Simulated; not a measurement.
# Li_Zn in ZnO (P6_3mc): charge-transition levels and formation energies

Wanted: the transition levels of a substitutional impurity in ZnO (P6_3mc), from a cell of 72 host atoms with 1 Zn taken out and 1 Li put in.

Main program and level: unnamed code; place-levels on r2SCAN runs: charge-transition levels and formation energies with image-charge correction and potential alignment at the atomic sites; PAW set soft_1.

The experiments to compare with:

“Band structure of ZnO from resonant x-ray emission spectroscopy” (2008, arxiv:0805.4641) quotes from earlier work for ZnO, wurtzite (bulk crystal): band gap (fundamental direct gap at Gamma, experimental literature value) 3.4 eV [Rounded literature value quoted in passing for comparison with theory; sample, method and …].

**1. The structure**

The cell holds 72 atoms: 35 Zn, 36 O and 1 Li. Cell: a = 9.705 Å, b = 9.705 Å, c = 10.424 Å, α = 90.0°, β = 90.0°, γ = 120.0°. It derives from ZnO (space group P6_3mc). Nearest the centre at fractional (0.444, 0.556, 0.500): Li38 at 0.00 Å, O11 at 1.97 Å, O43 at 1.97 Å, O35 at 1.97 Å, O40 at 1.98 Å, Zn9 at 3.21 Å, Zn41 at 3.21 Å, Zn13 at 3.21 Å.

Screening for the image-charge correction: ε∞ = (5.30, 5.30, 5.34), ε0 = (10.07, 10.07, 10.93), from a response run on this crystal (DFPT, PBEsol) at that run's own cell.

The cell's shortest repeat is 9.7 Å.

**2. What was run first**

Levels follow from differences of total energies between charge states, each relaxed by itself.

Random displacements of about 0.05 Å break the site symmetry at the start, so that the relaxation can reach a distorted minimum if there is one. Forces are taken at one point at (¼, ¼, ¼). The cell holds 1 electron more than the neutral one, with a uniform background that keeps it neutral on the whole.

The sampling was tested on the host first: at the k-points planned (1x1x1 shifted 0.25 0.25 0.25) its energy lies -0.008 eV an atom from the dense-mesh value, under the bound of 0.02 eV set for this test; that bounds the host's error, not the defect's.

One state's input; the others differ in charge, spin, start and seed, and in occupations where the table says so.

File qm1.relax/input.yaml:

```yaml
crystal:
  lattice:
    - [9.70468648, 0.0, 0.0]
    - [-4.85234324, 8.40450503, 0.0]
    - [0.0, 0.0, 10.424417]
  atoms:
    - { symbol: Zn, position: [0.22222222, 0.11111111, 0.25020876] }
    - { symbol: Zn, position: [0.11111111, 0.22222222, 0.00020876] }
[... 3 atom lines left out ...]
    - { symbol: Zn, position: [0.11111111, 0.22222222, 0.50020876] }
[... 2 atom lines left out ...]
    - { symbol: Zn, position: [0.22222222, 0.44444444, 0.25020876] }
[... 1 atom line left out ...]
    - { symbol: O, position: [0.22222222, 0.44444444, 0.43994624] }
[... 1 atom line left out ...]
    - { symbol: Zn, position: [0.22222222, 0.44444444, 0.75020876] }
    - { symbol: Zn, position: [0.11111111, 0.55555556, 0.50020876] }
[... 4 atom lines left out ...]
    - { symbol: O, position: [0.22222222, 0.77777778, 0.43994624] }
[... 10 atom lines left out ...]
    - { symbol: Zn, position: [0.44444444, 0.22222222, 0.50020876] }
[... 2 atom lines left out ...]
    - { symbol: Zn, position: [0.55555556, 0.44444444, 0.25020876] }
[... 1 atom line left out ...]
    - { symbol: O, position: [0.55555556, 0.44444444, 0.43994624] }
    - { symbol: O, position: [0.44444444, 0.55555556, 0.18994624] }
    - { symbol: Zn, position: [0.55555556, 0.44444444, 0.75020876] }
    - { symbol: Li, position: [0.44444444, 0.55555556, 0.50020876] }
[... 1 atom line left out ...]
    - { symbol: O, position: [0.44444444, 0.55555556, 0.68994624] }
    - { symbol: Zn, position: [0.55555556, 0.77777778, 0.25020876] }
[... 1 atom line left out ...]
    - { symbol: O, position: [0.55555556, 0.77777778, 0.43994624] }
[... 1 atom line left out ...]
    - { symbol: Zn, position: [0.55555556, 0.77777778, 0.75020876] }
    - { symbol: Zn, position: [0.44444444, 0.88888889, 0.50020876] }
[... 15 atom lines left out ...]
    - { symbol: Zn, position: [0.77777778, 0.55555556, 0.50020876] }
[... 4 atom lines left out ...]
    - { symbol: O, position: [0.88888889, 0.77777778, 0.43994624] }
[... 2 atom lines left out ...]
    - { symbol: Zn, position: [0.77777778, 0.88888889, 0.50020876] }
[... 1 atom line left out ...]
    - { symbol: O, position: [0.77777778, 0.88888889, 0.68994624] }
  host:
    repeats: [3, 3, 2]
    atoms:
      - { symbol: Zn, position: [0.66666667, 0.33333333, 0.50041752] }
      - { symbol: Zn, position: [0.33333333, 0.66666667, 0.00041752] }
      - { symbol: O, position: [0.66666667, 0.33333333, 0.87989248] }
      - { symbol: O, position: [0.33333333, 0.66666667, 0.37989248] }
total_charge: -1
basis:
  ecutwfc: 500
  xc_grid: 2
hamiltonian:
  xc: r2scan
  pseudopotentials: { kind: paw, paw: { folder: soft_1 } }
kpoints:
  mp_grid: { grid: [1, 1, 1], shift: [0.25, 0.25, 0.25] }
scf:
  occupations: { method: fixed }
  max_iter: 100
output:
  forces: true
  charged_corrections:
    epsilon: [5.3, 5.3, 5.34]
    static_epsilon: [10.07, 10.07, 10.93]
    defect_position: [0.444444, 0.555556, 0.500209]
relax:
  f_tol: 0.02
  max_steps: 80
  random_displacement: { amplitude: 0.05, seed: 7182 }
checkpoint:
  write: "../qm1.relax.run"
  compress: false
  write_wavefunctions: true
  write_every: 100000
```

The run is started by

```sh
dft run input.yaml --threads 4 --pin off --max-ram 15073MiB --backend cpu --events-out ev --progress --plain --runs-dir out
```

The relaxed structure is kept and the sampling changed to a 2×2×2 shifted mesh.

The run of this state that the levels use, under r2SCAN:

File qm1.point/input.yaml:

```yaml
crystal:
  checkpoint: "../qm1.relax.run"
  host: checkpoint
total_charge: -1
basis:
  ecutwfc: 500
  xc_grid: 2
hamiltonian:
  xc: r2scan
  pseudopotentials: { kind: paw, paw: { folder: soft_1 } }
kpoints:
  mp_grid: { grid: [2, 2, 2], shift: [0.5, 0.5, 0.5] }
scf:
  occupations: { method: fermi_dirac, width: 0.01 }
  max_iter: 100
output:
  forces: true
  eigenvalues: true
  charged_corrections:
    epsilon: [5.3, 5.3, 5.34]
    static_epsilon: [10.07, 10.07, 10.93]
    defect_position: [0.444444, 0.555556, 0.500209]
  eigenstates: { localisation: true }
  populations: true
  band_densities: [{ bands: [v1, v1] }, { bands: [c1, c1] }]
  write_density: true
  write_potential: true
  volumetric_format: npy
checkpoint:
  read: "../qm1.relax.run"
  write: "../qm1.point.run"
  compress: false
  write_wavefunctions: false
  write_every: 100000
```

Relaxations under r2SCAN at one point at (¼, ¼, ¼); times on 4 threads of Arm Neoverse V2, shared host:

```tsv
charge	moment (μB)	occupations	outcome	steps	largest displacement against the far atoms (Å)	time
−1	0	fixed	converged	6	0.06	2.9 min
0	1	fixed	converged	6	0.05	6.2 min
+1	0	fixed	converged	4	0.05	2.5 min
+1	2	fixed	converged	5	0.05	5.7 min
```

Single points under r2SCAN at a 2×2×2 shifted mesh; times on 4 threads of Arm Neoverse V2, shared host:

```tsv
charge	moment (μB)	occupations	outcome	time
−1	0	fermi-dirac	converged	2.5 min
0	1	fermi-dirac	converged	6.1 min
+1	0	fermi-dirac	converged	3.1 min
+1	2	fermi-dirac	converged	6.1 min
```

Distances (Å) from Li38 to the nearest atoms after relaxation with r2SCAN:

```tsv
charge	moment (μB)	1.	2.	3.	4.	5.	6.
−1	0	O 1.97	O 1.97	O 1.97	O 1.98	Zn 3.14	Zn 3.15
0	1	O 1.97	O 1.98	O 1.98	O 1.99	Zn 3.15	Zn 3.15
+1	0	O 1.98	O 1.98	O 1.98	O 2.00	Zn 3.14	Zn 3.15
+1	2	O 1.98	O 1.98	O 1.98	O 1.99	Zn 3.15	Zn 3.16
```

**3. place-levels, r2SCAN**

A charged cell interacts with its images and the background, and its potential has another zero than the host's. place-levels removes the first by a point-charge model, screened by the static dielectric constant since the ions have relaxed around the charge, and the second by comparing potentials at atoms far from the defect.

The host is a run of the defect-free crystal in the same cutoffs, grids and k-points, so that basis and sampling errors cancel in part in the differences. The host is run in a cell of 4 atoms on a matching mesh. Its band edges are searched through the zone by a band path, so the gap is smaller than, or equal to, that on the mesh. Chemical potentials are energies per atom of Zn (hcp) and Li (bcc), run with the same functional and cutoff.

File levels.point.yaml:

```yaml
host:
  run: host.point.run
states: [qm1.point.run, q0_M1.point.run, qp1.point.run, qp1_M2.point.run]
geometry_from:
  qm1.point.run: qm1.relax.run
  q0_M1.point.run: q0_M1.relax.run
  qp1.point.run: qp1.relax.run
  qp1_M2.point.run: qp1_M2.relax.run
  host.point.run: host.relax.run
chemical_potentials:
  Zn:
    energy: -3325.676395
    dataset: "<sha256 of the dataset>"
  Li:
    energy: -205.132397
    dataset: <sha256 of the dataset>
epsilon: [5.3, 5.3, 5.34]
static_epsilon: [10.07, 10.07, 10.93]
vertical:
  - { from: qm1.point.run, to: qm1.point_neutral.run }
  - { from: qp1.point.run, to: qp1.point_neutral.run }
  - { from: qp1_M2.point.run, to: qp1_M2.point_neutral.run }
```

The run is started by

```sh
dft place-levels levels.point.yaml -- --threads 4 --pin off --max-ram 15073MiB
```

Numbers of over 12 decimals in the logs are rounded to 6 here.

Log:

```text
[... repeated set-up lines and file paths are left out, and long positions are rounded to six places ...]
(+1/0) 0.000 eV above the valence edge (-0.160 eV without the band-filling correction), 1.235 eV under the conduction edge
(0/-1) 0.086 eV above the valence edge, 1.149 eV under the conduction edge
formation energy of charge +1: +0.772 eV with the Fermi level at the valence edge
formation energy of charge 0: +0.772 eV with the Fermi level at the valence edge
formation energy of charge -1: +0.858 eV with the Fermi level at the valence edge
vertical -1 to 0: no energy, since no alignment is typed
  the change from vertical[0].from (qm1.point.run) to vertical[0].to (qm1.point_neutral.run): by its potential at epsilon [5.3, 5.3, 5.34] it stands at 0.467 0.534 0.496, with an rms radius of about 5.5 Å (3.2 3.2 3.0 Å across the planes of the cell's [...]
vertical +1 to 0: no energy, since no alignment is typed
  the change from vertical[1].from (qp1.point.run) to vertical[1].to (qp1.point_neutral.run): by its potential at epsilon [5.3, 5.3, 5.34] it stands at 0.469 0.531 0.512, with an rms radius of about 6.2 Å (3.4 3.4 3.9 Å across the planes of the cell's [...]
vertical +1 to 0: no energy, since no alignment is typed
  the change from vertical[2].from (qp1_M2.point.run) to vertical[2].to (qp1_M2.point_neutral.run): by its potential at epsilon [5.3, 5.3, 5.34] it stands at 0.472 0.530 0.491, with an rms radius of about 5.5 Å (2.8 2.8 3.8 Å across the planes of the cell's [...]
  edges by r2scan, gap 1.235 eV; the host is sampled to repeats of 19.41 Å
  the defect's cells are sampled to repeats of 19.41 Å, like sampling
  charge +1: -137103.0194 eV with its correction of -0.195 eV, at epsilon [10.07, 10.07, 10.93], aligned at sites: -0.4042 eV, mean over 33 atomic sites at or beyond 4.85 Å from the defect at [0.4444, 0.5556, 0.5002], with -0.003570 for the charge's moments [...]
  states[2] (qp1.point.run): levels filled in part (TS 0.008 eV): its energy is of no whole electron's
  charge 0: +0.000 eV for its dipole among its images, +0.000 omitted
  states[1] (q0_M1.point.run): levels filled in part (TS 0.004 eV): its energy is of no whole electron's
  charge -1: -137089.2577 eV with its correction of +0.373 eV, at epsilon [10.07, 10.07, 10.93], aligned at sites: -0.1634 eV, mean over 33 atomic sites at or beyond 4.85 Å from the defect at [0.4444, 0.5556, 0.5002], with +0.000000 for the charge's moments [...]
  charge +1: states[3] (qp1_M2.point.run) stands 0.073 eV higher, with a moment of 2.00 μB against 0.00
  states[3] (qp1_M2.point.run): levels filled in part (TS 0.003 eV): its energy is of no whole electron's
  of states[2] (qp1.point.run): it parts from the run at its places by a charge that spreads by about 3.4 Å along one vector (1.5 Å or more is wide), by its potential at epsilon [5.3, 5.3, 5.34], taken for that of held ions (one typed too small widens it), [...]
  of states[1] (q0_M1.point.run): its moments are held at its close (magnetization.spin_locking), by a field of 0.020 eV a Bohr magneton, and its energy and levels are of the state that this holds: a run that lets them go can end lower; [...]
  of states[0] (qm1.point.run): it parts from the run at its places by a charge that spreads by about 3.2 Å along one vector (1.5 Å or more is wide), by its potential at epsilon [5.3, 5.3, 5.34], taken for that of held ions (one typed too small widens it), [...]
  of states[3] (qp1_M2.point.run): it parts from the run at its places by a charge that spreads by about 3.8 Å along one vector (1.8 Å or more is wide), by its potential at epsilon [5.3, 5.3, 5.34], taken for that of held ions (one typed too small widens it), [...]
  of vertical[0].from (qm1.point.run): it parts from the run at its places by a charge that spreads by about 3.2 Å along one vector (1.5 Å or more is wide), by its potential at epsilon [5.3, 5.3, 5.34], taken for that of held ions (one typed too small widens [...]
  vertical[0].to (qm1.point_neutral.run): levels filled in part (TS 0.004 eV): its energy is of no whole electron's
  of vertical[0].to (qm1.point_neutral.run): its moments are held at its close (magnetization.spin_locking), by a field of 0.023 eV a Bohr magneton, and its energy and levels are of the state that this holds: a run that lets them go can end lower; [...]
  vertical[1].from (qp1.point.run): levels filled in part (TS 0.008 eV): its energy is of no whole electron's
  of vertical[1].from (qp1.point.run): it parts from the run at its places by a charge that spreads by about 3.4 Å along one vector (1.5 Å or more is wide), by its potential at epsilon [5.3, 5.3, 5.34], taken for that of held ions (one typed too small widens [...]
  vertical[1].to (qp1.point_neutral.run): levels filled in part (TS 0.005 eV): its energy is of no whole electron's
  of vertical[1].to (qp1.point_neutral.run): its moments are held at its close (magnetization.spin_locking), by a field of 0.019 eV a Bohr magneton, and its energy and levels are of the state that this holds: a run that lets them go can end lower; [...]
  vertical[2].from (qp1_M2.point.run): levels filled in part (TS 0.003 eV): its energy is of no whole electron's
  of vertical[2].from (qp1_M2.point.run): its moments are held at its close (magnetization.spin_locking), by a field of 0.057 eV a Bohr magneton, and its energy and levels are of the state that this holds: a run that lets them go can end lower; [...]
  vertical[2].to (qp1_M2.point_neutral.run): levels filled in part (TS 0.004 eV): its energy is of no whole electron's
  of vertical[2].to (qp1_M2.point_neutral.run): its moments are held at its close (magnetization.spin_locking), by a field of 0.019 eV a Bohr magneton, and its energy and levels are of the state that this holds: a run that lets them go can end lower; [...]
```

It took 0.4 s on 4 threads of Arm Neoverse V2, shared host.

(Continued in part 2 of 2.)

[Logs are printed without paths, hosts, clocks, repeated set-up lines and the standing remarks that a program may print on its own settings, such as how far it seeks lower states.]

[Hosts, paths, dates, database ids (printed as entryN), source tags and the programs' standing remarks are cut or masked in the printed files.]

[Where a table of states has a column of steps, it counts the stored structures, which are thinned; the runs took as many ionic steps or more.]

[A defect's name tells the site on which it was built; relaxed atoms can leave that site.]

[For some hosts the program warned that the k-mesh of the response run may be too coarse for force constants and the static dielectric constant; such warnings are not shown here.]
